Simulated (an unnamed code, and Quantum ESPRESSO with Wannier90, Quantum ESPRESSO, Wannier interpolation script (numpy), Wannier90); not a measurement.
## PdRh in the unnamed code and in Quantum ESPRESSO with Wannier90

The same cell of PdRh goes through two programs. Which numbers are robust?

Calculated with the unnamed code, and Quantum ESPRESSO with Wannier90; PBE, plane waves, spinors with spin–orbit coupling; Wannier interpolation.

In doubt: a PseudoDojo file used here is known to give poor structures and forces (steps 5, 6, 7, 8), which bears on pressures, cells, forces and phonons.

**1. The starting structure**

The structure is trigonal, space group R-3m (No. 166). Conventional cell: a = 2.758 Å, b = 2.758 Å, c = 13.486 Å, α = 90.00°, β = 90.00°, γ = 120.00°. Pd has 6 Rh at 2.75 Å and 6 Pd at 2.76 Å nearest. Rh has 6 Pd at 2.75 Å and 6 Rh at 2.76 Å nearest. Farther neighbours are not listed.

The cell is taken from the Materials Project. The cell comes from a database of computed structures and need not be a phase that has been made.

**2. The state with spin–orbit coupling, the unnamed code**

A spin Hall current needs spin–orbit coupling here, so the states are spinors from the start. The run fixes the density and the energy scale for the windows of the Wannier step. A path through the zone is solved too, as a test for the model.

File input.yaml:

```yaml
crystal:
  lattice:
    - [1.3792149729, 0.7962901359, 4.4952460509]
    - [-1.3792149729, 0.7962901359, 4.4952460509]
    - [0.0, -1.5925802718, 4.4952460509]
  atoms:
    - { symbol: Pd, position: [0.0, 0.0, 0.0] }
    - { symbol: Rh, position: [0.5, 0.5, 0.5] }
kpoints:
  mp_grid: { grid: [9, 9, 9] }
  band_path:
    path:
      - [0.0, 0.0, 0.0]
      - [0.5, 0.5, 0.5]
      - [0.812414162, 0.187585838, 0.5]
      - [0.5, -0.187585838, 0.187585838]
      - [0.5, 0.0, 0.0]
      - [0.0, 0.0, 0.0]
    npoints: 15
scf:
  occupations: { method: fermi_dirac, width: 0.05 }
  n_extra_bands: 19
  max_iter: 120
  lower_state_search: "off"
hamiltonian:
  xc: pbe
  pseudopotentials: { kind: paw_fr, paw: { folder: soft_1 } }
magnetization:
  noncollinear: true
  spin_orbit: true
output:
  write_bands: true
  eigenvalues: true
checkpoint:
  write: ck
```

The run is started by

```console
$ dft run input.yaml --threads 4 --pin off --max-ram 9216MiB --backend cpu --events-out ev --progress --plain --runs-dir out
```

Numbers of over 12 decimals in the logs are rounded to 6 here.

Output:

```text
[...]
k-point 0: bands = [... 31 lower, 18.8536, 18.8798, 18.8798, 20.1907, 20.1907, 20.3669, 20.3669, 20.8548, ... 15 higher]
  k-point 1: bands = [... 31 lower, 18.5762, 18.9211, 18.9211, 18.9647, 18.9647, 20.1632, 20.1632, 22.6483, ... 15 higher]
  k-point 2: bands = [... 31 lower, 17.9913, 18.5620, 18.5620, 19.3036, 19.3036, 19.8787, 19.8787, 24.6336, ... 15 higher]
  k-point 84: bands = [... 31 lower, 18.0654, 18.3893, 18.3893, 18.8585, 18.8585, 19.6051, 19.6051, 20.0174, ... 15 higher]
[key lines of the parts left out:]
SCF converged after 9 iterations
Magnetization: |M| = 0.0000 μB,  M = (+0.0000, +0.0000, +0.0000) μB
Free energy (F): -13379.553536 eV
Fermi energy:    19.981726 eV
```

It took 9.4 s on 4 threads of Arm Neoverse V2, shared host; peak memory 0.58 GiB; 36 s of CPU time.

Numbers from this step:

| Property | Result |
| --- | --- |
| Fermi energy | 19.98 eV |

The run, held to time reversal, converged; its Fermi energy lies at 19.98 eV on this program's zero.

**3. Wannier functions**

Hall sums need up to millions of k-points, far too many to solve directly. Wannier functions carry the Hamiltonian from a coarse mesh to any point. States in the frozen window are kept exactly on the mesh, and the wide outer window gives the s and p orbitals states to project on.

Trial orbitals: Pd 5s, Pd 5p, Pd 4d, Rh 5s, Rh 5p and Rh 4d (36 spinor functions). The windows are counted from the Fermi energy of the run before: outer to 41.2 eV above it, frozen to 3.0 eV.

input.yaml, the sections that differ from step 2:

```yaml
kpoints:
  mp_grid: { grid: [9, 9, 9] }
checkpoint:
  read: ck
output:
  wannier:
    kmesh: [6, 6, 6]
    projections:
      - { species: Pd, l: s, shell: 5 }
      - { species: Pd, l: p, shell: 5 }
      - { species: Pd, l: d, shell: 4 }
      - { species: Rh, l: s, shell: 5 }
      - { species: Rh, l: p, shell: 5 }
      - { species: Rh, l: d, shell: 4 }
    seedname: w
    disentanglement: { window: [12.52, 61.23], frozen_window: [12.52, 22.98] }
# crystal, scf, hamiltonian, magnetization: as in step 2
```

Output:

```text
[...]
Pd: the file doesn't list 5s, so it is added from the neutral free atom; the dataset's partial waves leave at most 4.1e-3 of an orbital's norm unspanned inside its sphere
Pd: the file doesn't list 5p, so it is added from the neutral free atom; the dataset's partial waves leave at most 1.6e-2 of an orbital's norm unspanned inside its sphere
[...]
k-point 0: bands = [... 31 lower, 18.8536, 18.8798, 18.8798, 20.1907, 20.1907, 20.3669, 20.3669, 20.8548, ... 15 higher]
  k-point 1: bands = [... 31 lower, 18.5763, 18.9211, 18.9211, 18.9647, 18.9647, 20.1633, 20.1633, 22.6483, ... 15 higher]
  k-point 2: bands = [... 31 lower, 17.9913, 18.5620, 18.5620, 19.3037, 19.3037, 19.8787, 19.8787, 24.6336, ... 15 higher]
  k-point 84: bands = [... 31 lower, 18.0655, 18.3893, 18.3893, 18.8585, 18.8585, 19.6052, 19.6052, 20.0175, ... 15 higher]
[key lines of the parts left out:]
SCF converged after 3 iterations
Magnetization: |M| = 0.0000 μB,  M = (+0.0000, +0.0000, +0.0000) μB
Free energy (F): -13379.553536 eV
Fermi energy:    19.981790 eV
```

Run time: 38 s. Hardware: 4 threads; peak memory 1.5 GiB; 2.1 min of CPU time.

The run wrote the overlaps, projections and energies for the next step.

**4. Sums over the zone**

Now the model is summed over the zone. Several meshes show the convergence; the finer ones use the symmetry of the state to skip equivalent points.

A script picks the subspace from the projections, lowers the spread by a short descent, and takes spin and orbital operators from the orthonormalised projections. Pairs of states closer than 0.02 eV are damped in the spin and orbital sums (the key broadening serves the optics alone). Meshes are rounded to multiples of the Wannier mesh, and the results are averaged over the point group, which imposes its zeros and equalities. The tops of the windows are set anew from the energies on the Wannier mesh. The key l_leaves_out drops the listed p shells from the orbital operator. 

File berry.in:

```
seed = w
model = projections
fermi_energy = 19.98173
temperature = 300
threads = 4
electrons = 19
meshes = 18 18 18  42 42 42  66 66 66
reduce_mesh = true
outer_window = 12.52 60.92
frozen_window = 12.52 22.98
subspace_iterations = 15
spread_steps = 150
start = atomic
l_leaves_out = 2 5  # p shells of the metals
broadening = 0.05
bands_file = bands.tsv
path = 0 0 0  0.5 0.5 0.5  0.81241416 0.18758584 0.5  0.5 -0.18758584 0.18758584  0.5 0 -0  0 0 0
check_window = 1.5
```

The run is started by

```console
$ python berry.py berry.in
```

Output:

```text
Wannier interpolation of Berry-phase quantities

 bands 88, functions 36, k-points 216 (6 6 6), neighbours 8
 states in the outer window: 64 to 70; frozen: 20 to 24
 subspace: Omega_I = 28.3943 A^2 after 15 iterations; least singular value of the projections 4.38e-02; spread descent 65 steps; share on the trial orbitals 0.9913
 total spread 45.9237 A^2
   n      centre (A)                     spread (A^2)
   1    0.0000    0.0000    0.0000     1.6153
   2    0.0000    0.0000    0.0000     1.6153
   3    0.0000    0.0000    0.0000     2.1191
   4    0.0000    0.0000    0.0000     2.1191
   5    0.0000    0.0000    0.0000     2.0431
   6    0.0000    0.0000    0.0000     2.0431
[...]
sums are averaged over 24 operations of the point group (12 with time reversal)
 Fermi level of the model for 19 electrons at 300 K: 19.9975 eV (+16 meV from the typed one)

 bands on the path within 1.5 eV of the Fermi level: miss against the run's own, r.m.s. 3.4 meV, largest 40 meV (1168 levels)
 model ready after 35 s

 anomalous Hall conductivity at the Fermi level (S/cm)
   mesh            T = 0: yz          zx          xy    |  T: yz          zx          xy       seconds   points summed
   18   18   18          0.0         0.0         0.0  |         0.0         0.0         0.0       4.2      5832
   42   42   42          0.0         0.0         0.0  |         0.0         0.0         0.0       6.3      9504
   66   66   66          0.0         0.0         0.0  |         0.0         0.0         0.0      20.4     31536
 mesh 18 18 18: spin Hall z:xy x:yz y:zx     961.0    1293.1    1303.8; orbital    2230.0    1056.8    2301.3; Nernst   0.000   0.000   0.000
 mesh 42 42 42: spin Hall z:xy x:yz y:zx     967.1    1343.0    1335.5; orbital    2352.0    1107.1    2239.2; Nernst   0.000   0.000   0.000
 mesh 66 66 66: spin Hall z:xy x:yz y:zx    1098.3    1325.1    1332.4; orbital    2371.9    1079.3    2244.8; Nernst   0.000   0.000   0.000
 largest part removed by the averaging on the shifted mesh 18 18 18 (noise of model and mesh): ahc 0, shc 189, ohc 138

 at the Fermi level, T = 300 K: states below 19.003, density of states 3.751 /eV a cell
[...]
plasma energies xx yy zz (eV):    7.069    7.069    6.939
[...]
spin Hall conductivity ((hbar/e) S/cm); rows current, columns field
   x       -28.1        0.0        0.0
             0.0       28.1     1325.1
             0.0    -1332.4        0.0
   y         0.0       28.1    -1325.1
            28.1        0.0        0.0
          1332.4        0.0        0.0
   z         0.0     1098.3        0.0
         -1098.3        0.0        0.0
             0.0        0.0        0.0
 orbital (atom-centred) Hall conductivity ((hbar/e) S/cm); rows current, columns field
   x       537.1        0.0        0.0
             0.0     -537.1     1079.3
             0.0    -2244.8        0.0
   y         0.0     -537.1    -1079.3
          -537.1        0.0        0.0
          2244.8        0.0        0.0
   z         0.0     2371.9        0.0
         -2371.9        0.0        0.0
             0.0        0.0        0.0
[...]
done after 66 s
```

It took 66 s on 4 threads; peak memory 1 GiB; 2.8 min of CPU time.

The model follows the run's bands within 1.5 eV of the Fermi energy to 3.4 meV r.m.s. and 40 meV at worst, inside the 50 and 400 meV that were set as limits.

On the meshes from coarse to fine the spin Hall component z:xy at 300 K reads 961, 967 and 1098 (hbar/e) S/cm. The last step changes it by about 12 %, so the sum is not converged.

T = 300 K, mesh [66, 66, 66]. Table of spin Hall conductivity by shift of the Fermi energy, zero at the neutral filling; values in (hbar/e) S/cm:

```tsv
shift of the Fermi energy (eV)	z:xy	x:yz	y:zx
-1.50	62.8	70.7	80.7
-1.35	106	285	202
-1.20	-30.9	288	245
-1.05	86.2	100	94.6
-0.95	220	167	177
-0.80	345	272	301
-0.65	502	375	470
-0.50	851	595	646
-0.35	1092	777	794
-0.20	968	960	1009
-0.05	947	1226	1269
0.00	1098	1325	1332
0.05	1247	1366	1337
0.20	1481	1286	1201
0.35	1278	1046	976
0.50	1077	711	690
0.65	760	456	448
0.80	596	359	356
0.95	389	280	277
1.05	310	252	251
1.20	246	226	225
1.35	207	211	210
1.50	179	204	202
```

**5. Self-consistent run, Quantum ESPRESSO**

The second program starts from the same cell.

File scf.in:

```
&control
  calculation = 'scf', prefix = 'w', outdir = './tmp', pseudo_dir = './pseudo'
/
&system
  ibrav = 0, nat = 2, ntyp = 2
  ecutwfc = 75
  occupations = 'smearing', smearing = 'fd', degauss = 0.003675
  nbnd = 55
  noncolin = .true., lspinorb = .true.
/
&electrons
  conv_thr = 1e-09, mixing_beta = 0.4, mixing_mode = 'plain', electron_maxstep = 100
/
CELL_PARAMETERS angstrom
 1.37921497 0.79629014 4.49524605
 -1.37921497 0.79629014 4.49524605
 0.00000000 -1.59258027 4.49524605
ATOMIC_SPECIES
 Pd 1.0 Pd.upf
 Rh 1.0 Rh.upf
ATOMIC_POSITIONS crystal
 Pd 0.00000000 0.00000000 0.00000000
 Rh 0.50000000 0.50000000 0.50000000
K_POINTS automatic
 9 9 9 0 0 0
```

The run is started by

```console
$ OMP_NUM_THREADS=1 mpirun -n 4 pw.x -nk 4 -in scf.in > scf.out
```

Output:

```text
[excerpt: banner, timings and solver notes left out]
Program PWSCF v.7.5 starts
     bravais-lattice index     =            0
     lattice parameter (alat)  =       9.0121  a.u.
     unit-cell volume          =     199.8962 (a.u.)^3
     number of atoms/cell      =            2
     number of atomic types    =            2
     number of electrons       =        35.00
     number of Kohn-Sham states=           55
[...]
Called by electrons:
     Called by c_bands:
     Called by *egterg:
     Called by h_psi:
     General routines
     Parallel routines
=------------------------------------------------------------------------------=
   JOB DONE.
=------------------------------------------------------------------------------=
=------------------------------------------------------------------------------=
   JOB DONE.
=------------------------------------------------------------------------------=
[key lines of the parts left out:]
!    total energy              =    -505.50764687 Ry
the Fermi energy is    20.1964 ev
convergence has been achieved in  13 iterations
```

This step gave:

| Quantity | Value |
| --- | --- |
| Fermi energy | 20.20 eV |

The run, held to time reversal, converged; its Fermi energy lies at 20.20 eV on this program's zero.

**6. States on the Wannier mesh**

This interface needs every point of a uniform mesh, without symmetry, and many empty states for the outer window.

File nscf.in:

```
&control
  calculation = 'nscf', prefix = 'w', outdir = './tmp', pseudo_dir = './pseudo', verbosity = 'low'
/
&system
  ibrav = 0, nat = 2, ntyp = 2
  ecutwfc = 75
  occupations = 'smearing', smearing = 'fd', degauss = 0.003675
  nbnd = 90
  noncolin = .true., lspinorb = .true.
  nosym = .true., noinv = .true.
/
&electrons
  conv_thr = 1e-09, mixing_beta = 0.4, mixing_mode = 'plain', electron_maxstep = 100, diago_full_acc = .true.
/
CELL_PARAMETERS angstrom
 1.37921497 0.79629014 4.49524605
 -1.37921497 0.79629014 4.49524605
 0.00000000 -1.59258027 4.49524605
ATOMIC_SPECIES
 Pd 1.0 Pd.upf
 Rh 1.0 Rh.upf
ATOMIC_POSITIONS crystal
 Pd 0.00000000 0.00000000 0.00000000
 Rh 0.50000000 0.50000000 0.50000000
K_POINTS crystal
216
 0.0000000000 0.0000000000 0.0000000000 0.00462963
 0.0000000000 0.0000000000 0.1666666667 0.00462963
 0.0000000000 0.0000000000 0.3333333333 0.00462963
 ... (the rest of the uniform mesh)
```

The run is started by

```console
$ OMP_NUM_THREADS=1 mpirun -n 4 pw.x -nk 4 -in nscf.in > nscf.out
```

Output:

```text
[excerpt: banner, timings and solver notes left out]
[banner, memory and clock lines left out]
     bravais-lattice index     =            0
     lattice parameter (alat)  =       9.0121  a.u.
     unit-cell volume          =     199.8962 (a.u.)^3
     number of atoms/cell      =            2
     number of atomic types    =            2
     number of electrons       =        35.00
     number of Kohn-Sham states=           90
     kinetic-energy cutoff     =      75.0000  Ry
     charge density cutoff     =     300.0000  Ry
[...]
Dense  grid:    17567 G-vectors     FFT dimensions: (  50,  50,  50)
     The potential is recalculated from file :
     ./tmp/w.save/charge-density
     Starting wfcs are   38 randomized atomic wfcs +   52 random wfcs
     Band Structure Calculation
     End of band structure calculation
     Number of k-points >= 100: set verbosity='high' to print the bands.
     the Fermi energy is    20.1821 ev
     (compare with:    20.1964 eV, computed in scf)
     XML data file, pseudopotentials, collected wavefunctions
```

**7. The interface to Wannier90**

Overlaps between neighbouring points give spreads and the position operator; the spin matrices serve the spin current.

File pw2wan.in:

```
&inputpp
  outdir = './tmp', prefix = 'w', seedname = 'w'
  write_mmn = .true., write_amn = .true., write_spn = .true., spn_formatted = .true.
/
```

The run is started by

```console
$ OMP_NUM_THREADS=1 mpirun -n 4 pw2wannier90.x -in pw2wan.in > pw2wannier90.out
```

Output:

```text
[excerpt: banner, timings and solver notes left out]
[banner, memory and clock lines left out]
     Reading nscf_save data
     ./tmp/w.save/
     IMPORTANT: XC functional enforced from input :
     Exchange-correlation= PBE
                           (   1   4   3   4   0   0   0)
     Any further DFT definition will be discarded
     Please, verify this is what you really want
     Reading collected, re-writing distributed wavefunctions
      Spin CASE ( non-collinear )
  Wannier mode is: standalone
  -----------------
  *** Reading nnkp
  -----------------
[...]
0.000000    0.000000    0.000000  1  1  1    1.000000
[... cut ...]
  *** Compute  A projections
  Number of local k points =      216
  AMN calculated
  ---------------
  *** Compute  M
  ---------------
  Number of local k points =      216
  MMN calculated
  ------------------
  *** Compute  Spin
  ------------------
  Number of local k points =      216
  SPIN calculated
  *** Orbital terms are not computed
  *** SHC terms are not computed
  ----------------
  *** Write bands
  ----------------
  *** Plot info is not printed
  *** Parity info is not printed
  ------------
  *** Stop pp
  ------------
     Internal routines:
     Internal routines:
```

Hardware: 4 MPI ranks.

**8. Wannier90**

The subspace is chosen for smoothness across the zone with the frozen states kept; with no localisation steps the functions are the projections of the trial orbitals on that subspace.

File w.win:

```
num_wann = 36
num_bands = 74
exclude_bands = 1-16
dis_win_max = 63.66
dis_froz_max = 23.2
dis_num_iter = 100
dis_conv_tol = 1e-7
dis_mix_ratio = 0.8
num_iter = 0
conv_tol = 1e-6
conv_window = 4
num_print_cycles = 50
guiding_centres = true
spinors = true
spn_formatted = true
write_u_matrices = true
begin projections
f=0.000000,0.000000,0.000000:s;p;d
f=0.500000,0.500000,0.500000:s;p;d
end projections
begin unit_cell_cart
ang
 1.37921497 0.79629014 4.49524605
 -1.37921497 0.79629014 4.49524605
 0.00000000 -1.59258027 4.49524605
end unit_cell_cart
begin atoms_frac
Pd 0.00000000 0.00000000 0.00000000
Rh 0.50000000 0.50000000 0.50000000
end atoms_frac
mp_grid = 6 6 6
begin kpoints
 0.0000000000 0.0000000000 0.0000000000
 0.0000000000 0.0000000000 0.1666666667
 0.0000000000 0.0000000000 0.3333333333
 ... (the rest of the uniform mesh)
end kpoints
```

The run is started by

```console
$ OMP_NUM_THREADS=1 mpirun -n 4 wannier90.x w > wannier90.out
```

Output:

```text
[excerpt: banners, tables of k-points and intermediate centres left out]
                                    SYSTEM
                                    ------
                              Lattice Vectors (Ang)
                    a_1     1.379215   0.796290   4.495246
                    a_2    -1.379215   0.796290   4.495246
                    a_3     0.000000  -1.592580   4.495246
                   Unit Cell Volume:      29.62157  (Ang^3)
                        Reciprocal-Space Vectors (Ang^-1)
                    b_1     2.277812   1.315095   0.465913
[...]
 All done: wannier90 exiting
```

Numbers from this step:

* gauge-invariant spread: 27.30 Å²
* diagonal spread: 1.34e-4 Å²
* off-diagonal spread: 20.40 Å²
* total spread: 47.70 Å²

Interpolated by postw90 (geninterp) along a path through the zone, the model misses the run's bands near the Fermi energy by 4.5 meV r.m.s. (56 meV at most).

[end of part 1 of 2]

[Logs and program files are shortened in this print: banners, set-up blocks, solver, clock and traceback lines can be left out without a mark of their own.]

[Logs are printed without paths, hosts, clocks, repeated set-up lines and the standing remarks that a program may print on its own settings, such as how far it seeks lower states.]

[Hosts, paths, dates, database ids (printed as entryN), source tags and the programs' standing remarks are cut or masked in the printed files.]

[Where a cell is said to come from a database of computed structures, the database is the Materials Project.]

[Lattice constants of own cells that a recipe calls measured were typed without a cited source.]
